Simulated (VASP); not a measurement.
# Silicon from strained layers: C₁₁, C₁₂ and the critical thickness of a mismatched (001) film

## Problem

A thin silicon layer grown on a crystal of larger lattice constant is stretched in its plane, as in strained transistor channels. The designer needs the stress in the layer and the thickness at which dislocations begin to relieve it.

The misfit f is taken as positive, so the layer is in tension. The lattice constant was computed in the local-density approximation (LDA).

| quantity | symbol | value | unit | origin |
| --- | --- | --- | --- | --- |
| cubic lattice constant, relaxed with LDA | a_0 | 5.4028 | Å | computed [1] |
| misfit to the substrate | f | 1.3 | % | chosen condition |

[1] Computed: VASP 6.6.1, plane waves and PAW, LDA.

In a series of LDA runs at the same level, the two in-plane axes were strained equally and the crystal was left free along [001]. Strains are in per cent, so the sum of ε² is in %² and that of ε·σ in % GPa.

Series under biaxial strain in the (001) plane: imposed strain ε, free strain ε′ (along the normal) and mean in-plane stress σ (tension positive), both from their values at ε = 0 (computed: VASP 6.6.1, plane waves and PAW, LDA, atoms relaxed at each strain):

| ε (%) | ε′ (%) | σ (GPa) | ε² | ε·ε′ | ε·σ |
| --- | --- | --- | --- | --- | --- |
| −2.0 | 1.590 | −3.698 | 4.00 | −3.180 | 7.396 |
| −1.5 | 1.199 | −2.729 | 2.25 | −1.799 | 4.094 |
| −1.0 | 0.800 | −1.792 | 1.00 | −0.800 | 1.792 |
| 1.0 | −0.799 | 1.692 | 1.00 | −0.799 | 1.692 |
| 1.5 | −1.208 | 2.495 | 2.25 | −1.812 | 3.743 |
| 2.0 | −1.615 | 3.275 | 4.00 | −3.230 | 6.550 |
| sum |  |  | 14.50 | −11.620 | 25.266 |

1. Find C₁₁ and C₁₂ from this series.
2. Predict Young's modulus and Poisson's ratio for uniaxial stress along [001], and the bulk modulus. Test them against separate runs.
3. Find the stress in the layer and its critical thickness.
4. Compare the constants with those of real silicon. What does the difference say about its bonds?

## Two slopes give two constants

For strains along the cube axes, Hooke's law reads

σ₁ = C₁₁ε₁ + C₁₂(ε₂ + ε₃)

and likewise for the other axes. The third constant, C₄₄, enters only when the cube angles change. With ε₁ = ε₂ = ε∥ and ε₃ = ε⊥, the condition σ₃ = 0 gives

D₀₀₁ = −ε⊥/ε∥ = 2C₁₂/C₁₁

M₀₀₁ = σ∥/ε∥ = C₁₁ + C₁₂ − 2C₁₂²/C₁₁

The next term in the response, from the third-order elastic constants, goes as ε². In a least-squares slope through the origin it is multiplied by Σε³, which vanishes for strains in pairs ±ε. Hence

D₀₀₁ = −Σεε′/Σε² = 11.620/14.50 = 0.8014

M₀₀₁ = Σεσ/Σε² = 100 × 25.266/14.50 = 174.2 GPa

where the factor 100 turns per cent into plain strain. Putting C₁₂ = D₀₀₁C₁₁/2 into M₀₀₁ gives

C₁₁ = M₀₀₁/(1 + D₀₀₁/2 − D₀₀₁²/2) = 174.2/(1 + 0.8014/2 − 0.8014²/2) = 161.4 GPa

C₁₂ = D₀₀₁C₁₁/2 = 0.8014 × 161.4/2 = 64.67 GPa

The effect of an error in D₀₀₁ at fixed M₀₀₁ follows by differentiation:

∂ln C₁₁/∂ln D = D₀₀₁(D₀₀₁ − 0.5)/(1 + D₀₀₁/2 − D₀₀₁²/2) = 0.8014 × (0.8014 − 0.5)/(1 + 0.8014/2 − 0.8014²/2) = 0.22

One per cent in D₀₀₁ thus moves C₁₁ by about 0.2 % and C₁₂ by about 1.2 %. The free strains are known to roughly 0.01 %, which leaves a few tenths of a per cent in D₀₀₁.

## Uniaxial stress and compression

Now the crystal is pulled along [001] and its sides are free. Setting the side stresses to zero gives

ν = C₁₂/(C₁₁ + C₁₂) = 64.67/(161.4 + 64.67) = 0.286

With 3B = C₁₁ + 2C₁₂ = 161.4 + 2 × 64.67 = 290.7 GPa, the axial stress per strain is

E₀₀₁ = (C₁₁ − C₁₂)(C₁₁ + 2C₁₂)/(C₁₁ + C₁₂) = (161.4 − 64.67) × 290.7/(161.4 + 64.67) = 124.4 GPa

Equal strain on all three axes gives the bulk modulus:

B = 290.7/3 = 96.90 GPa

The uniaxial runs provide the first test.

Series under uniaxial stress along [001]: imposed strain ε, free strain ε′ (across the axis) and axial stress σ (tension positive), both from their values at ε = 0 (computed: VASP 6.6.1, plane waves and PAW, LDA, atoms relaxed at each strain):

| ε (%) | ε′ (%) | σ (GPa) | ε² | ε·ε′ | ε·σ |
| --- | --- | --- | --- | --- | --- |
| −2.0 | 0.594 | −2.406 | 4.00 | −1.188 | 4.812 |
| −1.5 | 0.442 | −1.820 | 2.25 | −0.663 | 2.730 |
| −1.0 | 0.292 | −1.223 | 1.00 | −0.292 | 1.223 |
| 1.0 | −0.280 | 1.261 | 1.00 | −0.280 | 1.261 |
| 1.5 | −0.420 | 1.900 | 2.25 | −0.630 | 2.850 |
| 2.0 | −0.550 | 2.554 | 4.00 | −1.100 | 5.108 |
| sum |  |  | 14.50 | −4.153 | 17.984 |

Their slopes are 100 × 17.984/14.50 = 124.0 GPa and 4.153/14.50 = 0.286. An error of 0.01 % in the free strain, multiplied by 2C₁₂, shifts an axial stress by about 0.01 GPa and the fitted slope by a few tenths of a GPa. The two values of E₀₀₁ therefore agree.

The second test takes −ΔP/Δ ln V between two volumes.

Volume series: pressure either side of rest (computed: VASP 6.6.1, plane waves and PAW, LDA, atoms relaxed at each volume):

| V/V₀ | P (GPa) |
| --- | --- |
| 0.985 | 1.513 |
| 1.015 | −1.393 |

This gives 96.84 GPa, in agreement with B; rounding of the printed pressures alone allows a few hundredths of a GPa. Since all these runs share one functional, the tests confirm the tensor algebra and the relaxations, not LDA.

## Stress and critical thickness

The linear stress in the layer is

σ = M₀₀₁f = 174.2 × 1.300/100 = 2.26 GPa

The biaxial series is softer in tension than in compression, so the computed stress at this stretch is about 4 % lower.

In the Matthews–Blakeslee picture, a dislocation threading the layer glides sideways and leaves a misfit dislocation at the interface. The misfit stress drives it and the tension of the new line holds it back. For an isotropic layer and substrate with equal constants, balance requires

[2G(1 + ν)/(1 − ν)] f b h cos λ = G b²(1 − ν cos²α)[ln(h/b) + 1]/[4π(1 − ν)]

Here α is the angle between the Burgers vector and the misfit line, and λ that between the Burgers vector and the in-plane normal to this line. Both are 60° for the usual dislocation in silicon. G cancels, leaving

h_c = A[ln(h_c/b) + 1], A = b(1 − ν/4)/[4πf(1 + ν)]

The Burgers vector is half a face diagonal:

b = a₀/√2 = 5.4028/√2 = 3.820 Å

A = 3.820 × (1 − 0.286/4)/[4π × (1.300/100) × (1 + 0.286)] = 16.88 Å

The equation is solved by putting a trial h into the right-hand side and repeating with the result, starting from h = 5A.

Iteration h → A[ln(h/b) + 1], from h = 5A (arithmetic):

| step | h (Å) |
| --- | --- |
| 0 | 84.40 |
| 1 | 69.13 |
| 2 | 65.76 |
| 3 | 64.92 |
| 5 | 64.64 |

The fixed point is h_c = 6.46 nm, about a dozen lattice constants.

This is an estimate for a single layer on a thick substrate, and two of its assumptions matter here. First, isotropy requires G = E₀₀₁/[2(1 + ν)], which by the formulas above equals (C₁₁ − C₁₂)/2. Silicon's other shear constant, C₄₄, is markedly larger and also enters the line tension, so the true balance lies at a greater thickness, perhaps by some tens of per cent. Second, the "+1" stands for the dislocation core; changing it by one unit moves h_c by roughly a third.

The balance also assumes free glide. Layers grown cold can stay coherent well beyond it. No measured thickness is used to test the result here.

## What the constants say about silicon's bonds

| step | symbol | value | unit |
| --- | --- | --- | --- |
| ratio −ε⊥/ε∥ for (001) | D_001 | 0.8014 | – |
| biaxial modulus for (001) | M_001 | 174.2 | GPa |
| C₁₁ | C_11 | 161.4 | GPa |
| C₁₂ | C_12 | 64.67 | GPa |
| C₁₁ + 2C₁₂, three times the bulk modulus | 3B | 290.7 | GPa |
| Young's modulus along [001] | E_001 | 124.4 | GPa |
| Poisson's ratio | ν | 0.286 | – |
| bulk modulus | B | 96.90 | GPa |
| stress in the layer | σ | 2.26 | GPa |
| Burgers vector a/2⟨110⟩ | b | 3.820 | Å |
| prefactor of the balance | A | 16.88 | Å |
| critical thickness | h_c | 6.46 | nm |
| change of C₁₁, in per cent, for one per cent in D at fixed M | ∂ln C_11/∂ln D | 0.22 | – |

| quantity | estimate | reference | unit | estimate less reference |
| --- | --- | --- | --- | --- |
| Young's modulus along [001] | 124.4 | 124.0 (a) | GPa | +0.40 (+0.3 %) |
| Poisson's ratio | 0.286 | 0.286 (a) | – | 0 (+0.0 %) |
| bulk modulus, against −ΔP/Δ ln V of the two volumes | 96.90 | 96.84 (b) | GPa | +0.060 (+0.1 %) |
| C₁₁, against measurement | 161.4 | 165.7 (c) | GPa | −4.3 (−2.6 %) |
| C₁₂, against measurement | 64.67 | 63.9 (c) | GPa | +0.77 (+1.2 %) |
| lattice constant of the unstrained cell, against measurement (context: the zero of strain) | 5.4028 | 5.4311 (d) | Å | −0.028 (−0.5 %) |

(a) Full calculation: VASP 6.6.1, plane waves and PAW, LDA, atoms relaxed at each strain, slopes through the origin as in the table.

(b) Full calculation: VASP 6.6.1, plane waves and PAW, LDA, atoms relaxed at each volume.

(c) Measured: "Equation of State, Stability, Anisotropy and Nonlinear Elasticity of Diamond-Cubic (ZB) Silicon by Phonon Imaging at High Pressure" (2010, arXiv:1007.2730); 300 K; picosecond acoustics phonon imaging; undoped single-crystal [100] platelet, 42 um thick, Al coated; Fit of group-velocity curves to imaging pattern; fast transverse mode not detected; values printed as those used for the overlaid curves, close to literature ultrasonic v.

(d) Measured: "Combined Raman spectroscopy and electrical transport measurements in ultra-high vacuum down to 3.7 K" (2024, arXiv:2410.03271); 300 K; literature lattice parameter and thermal expansion data; bulk silicon, value quoted from earlier work; literature value from thermal expansion data, not measured on this wafer.

The measured constants are those used to draw curves over a phonon-imaging pattern at 300 K. They lie close to literature ultrasonic values, but are not an independent determination of each constant.

The computed C₁₁ is 2.6 % low, far more than the doubt from the free strains. Two obvious corrections have the wrong sign. Vibrations and thermal expansion soften the real crystal by a per cent or a few, so a static measured value would be higher still. The LDA cell is too small, which by itself stiffens the constants. For C₁₂, which is 1.2 % high, the thermal correction is large enough to remove the miss.

The combination C₁₁ − C₁₂ shows a larger miss. Its computed value is about 5 % below the measured one, while C₁₁ + 2C₁₂ is only about 1 % low. A bond along ⟨111⟩ changes its length by the fraction (ε₁ + ε₂ + ε₃)/3 under strains along the cube axes. A stretch along [001] at constant volume therefore leaves every bond length unchanged to first order and only bends the angles between bonds. Its stiffness is C₁₁ − C₁₂.

In the cell that LDA itself gives, silicon's tetrahedral bonds thus resist bending about 5 % too weakly. The closer agreement for compression does not mean that LDA treats bond stretching better. Further LDA runs at larger volumes put the bulk modulus at the measured lattice constant near 91 GPa, about 7 % below the measured (C₁₁ + 2C₁₂)/3. The small LDA cell stiffens the crystal against compression and hides most of that softness.

Wall times in the study that this comes from, which may hold more runs than are used here (VASP, Si, 2 atoms, cutoff 450 eV), on shared hosts:

| run | level | k-mesh | hardware | runs | wall time |
| --- | --- | --- | --- | --- | --- |
| cell relaxation | LDA | 10×10×10 | 8 MPI ranks of Intel Xeon 6975P-C (Granite Rapids) | 4 | 1.6 to 3.4 s each |
| relaxation of atoms | LDA | 10×10×10 | 2 MPI ranks of Intel Xeon 6975P-C (Granite Rapids) | 18 | 3.4 to 7.8 s each |
| SCF and bands | r2SCAN, spin-orbit | 8×8×8 | 2 MPI ranks of Intel Xeon 6975P-C (Granite Rapids) | 8 | 94 s to 2.5 min each |
| cell relaxation | LDA | 10×10×10 | 16 MPI ranks of Intel Xeon 6975P-C (Granite Rapids) | 2 | 2.2 to 3.4 s each |
| relaxation of atoms | LDA | 10×10×10 | 4 MPI ranks of Intel Xeon 6975P-C (Granite Rapids) | 9 | 2.6 to 3.8 s each |
| SCF and bands | r2SCAN | 8×8×8 | 4 MPI ranks of Intel Xeon 6975P-C (Granite Rapids) | 9 | 9.4 to 16 s each |
| SCF | LDA | 5×5×5 | 4 MPI ranks of Intel Xeon 6975P-C (Granite Rapids) | 8 | 1.4 to 2 s each |
| SCF and bands | HSE06 | 5×5×5 | 4 MPI ranks of Intel Xeon 6975P-C (Granite Rapids) | 9 | 34 to 58 s each |
